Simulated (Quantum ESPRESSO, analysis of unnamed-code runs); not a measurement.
Entries from a set of simulations; values are calculated unless marked as measured.

A hop of H in Li3As (P6_3/mmc), charge 0 (Quantum ESPRESSO). The cell holds 33 atoms: 24 Li, 8 As and 1 H. Its edges and angles: a = 10.778 Å, b = 10.778 Å, c = 8.867 Å, α = 128.8°, β = 128.8°, γ = 88.3°. It derives from Li3As (space group P6_3/mmc). Nearest the centre at fractional (0.500, 0.500, 1.000): H33 at 0.71 Å, Li5 at 1.74 Å, Li4 at 1.75 Å, Li16 at 2.49 Å, Li24 at 2.50 Å, Li15 at 2.55 Å, Li22 at 2.56 Å, Li21 at 2.59 Å. The calculation used Quantum ESPRESSO plane-wave DFT, PBEsol, GBRV 1.5 PBEsol potentials; relaxation of all atoms of a defect supercell (and 1 further level or step) in Quantum ESPRESSO 7.5, with twin task dn-e6d967189792d656, cutoff 544.228 eV, 61 bands, valence As: 5.0, H: 1.0, Li: 3.0 e, potential kinds As: us, H: us, Li: us, k points one point (1/4, 1/4, 1/4) in one of its runs. The barrier forward is 0.12 eV, the barrier backward is 0.12 eV and the end less start is 0.00 eV. The hop length is 1.40 Å and the band iterations, as the log counts them are 7. It took 3 runs, 28 min in all on 8 MPI ranks of Arm Neoverse V2, shared host (the runs of this entry). The top of the band lies 0.12 eV above the start and 0.12 eV above the end, which are alike in energy and neighbours. No record shows where the unpaired electron stands at the top, which bears on this barrier. The program's warnings: the system is metallic, specify occupations. Keep in mind: one k-point off the zone centre stands for the whole zone; periodic copies of the defect are only 8.7 Å apart; PBEsol makes the gap too small and tends to spread out bound carriers.

[Hosts, paths, dates, database ids (printed as entryN), source tags and the programs' standing remarks are cut or masked in the printed files.]
